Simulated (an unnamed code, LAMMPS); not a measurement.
## Glassy 85GeO2-7MgO-7K2O (mol %) (79 atoms): a reference run and its variants

Density of this cell: 3.49 g/cm³. The cell holds 79 atoms: 23 Ge, 2 Mg, 4 K and 50 O. Cell: a = 10.840 Å, b = 10.840 Å, c = 10.840 Å, α = 90.0°, β = 90.0°, γ = 90.0°. 79 atoms (23 Ge, 2 Mg, 4 K, 50 O) placed at random at 3.57 g/cm³, melted at 4000 K for 10 ps at fixed volume with the Morse and Coulomb pair potential with partial charges (Pedone, Malavasi, Menziani, Cormack and Segre, J. Phys. Chem. B 110, 11780 (2006)). Quenched from 4000 K to 300 K at 20 K/ps and fixed volume, held 10 ps at zero pressure.

Geometry: as in the input.

Reference run: Kohn-Sham DFT, PBE, PAW (set soft_2), plane waves (unnamed code), cutoff 420 eV, Γ point, fermi-dirac smearing of 0.05 eV.

* r.m.s. force component: 1.269 eV/Å
* pressure: 6.165 GPa
* gap (highest filled to lowest empty level): 1.244 eV
* SCF cycles: 9
* time: 29 s on 4 threads of Arm Neoverse V1, shared host

**Question.** The same geometry is run again with each of these changes. How far do the results move, and how long does each run take?
- charge +1 (smearing 0.025 eV, spin polarised)
- cutoff 200 eV
- support functions low
- accuracy high
- k-mesh 2×2×2
- rPW86 exchange with PBE correlation+rVV10
- spin polarised
- functional revPBE
- basis.ecutrho_ratio = 9 and scf.initial_density.chi_scale = 0.0

Differences are against the plane-wave reference (Kohn-Sham DFT, PBE, PAW (set soft_2), plane waves), whose r.m.s. force component is 1.27 eV/Å. Energies are set beside the reference only for runs with its functional, potentials and electron count. The program adds a Pulay correction for the finite basis to its stress, so pressure follows the cutoff otherwise than in a code without one. Times are for 4 threads of Arm Neoverse V1, shared host. The reference's time includes ELF and grids, which some other runs skip.

```
                                                            run  Δ force, r.m.s. (meV/Å)  share of r.m.s. force (%)  Δ energy (meV/atom)  Δ pressure (GPa)  Δ gap (eV)  cycles     time  host memory (GiB)
                                                      reference                        -                          -                    -                 -           -       9     29 s                1.8
                  charge +1 (smearing 0.025 eV, spin polarised)                      242                       19.1                    -                 -           -      32     98 s                2.9
                                                  cutoff 200 eV                      322                       25.4                 6738             0.361      -0.449      12     13 s               0.84
                                          support functions low                     5.07                      0.400                -7.57           -0.0833      2.0e-4      12  2.2 min                2.9
                                                  accuracy high                    0.018                     0.0014                    0                 0           0      12     32 s                2.0
                                                   k-mesh 2×2×2                     10.2                      0.801                -2.70            0.0166     -0.0065       9  3.9 min                6.0
                      rPW86 exchange with PBE correlation+rVV10                      114                       8.98                    -             0.963      -0.133      11     45 s                2.3
                                               spin polarised §                     0.02                     0.0015                    0                 0           0      15     49 s                2.7
                                              functional revPBE                     51.0                       4.02                    -              2.16      0.0689      10     29 s                1.8
basis.ecutrho_ratio = 9 and scf.initial_density.chi_scale = 0.0                    0.024                     0.0019              -0.0014                 0           0      13     40 s                2.8
```

§ No starting moments were typed, so this run doesn't test for magnetism.

Among the changes of functional, dispersion, potentials or spin set against this reference that can be judged, rPW86 exchange with PBE correlation+rVV10 moves the forces most, by 114 meV/Å r.m.s. (9.0 %). Left aside here: spin polarised (0.02 meV/Å). Among numerical settings the force difference runs from 0.018 meV/Å (accuracy high) to 322 meV/Å (cutoff 200 eV). At 79 atoms the run with support functions low takes roughly 4.7 times the time of plane waves (whose run also made extra analyses, so the like-for-like ratio is larger), in 12 SCF cycles against 9. Differences between support functions and plane waves include what basis error the plane-wave run still has. 

[Logs are printed without paths, hosts, clocks, repeated set-up lines and the standing remarks that a program may print on its own settings, such as how far it seeks lower states.]

[Hosts, paths, dates, database ids (printed as entryN), source tags and the programs' standing remarks are cut or masked in the printed files.]
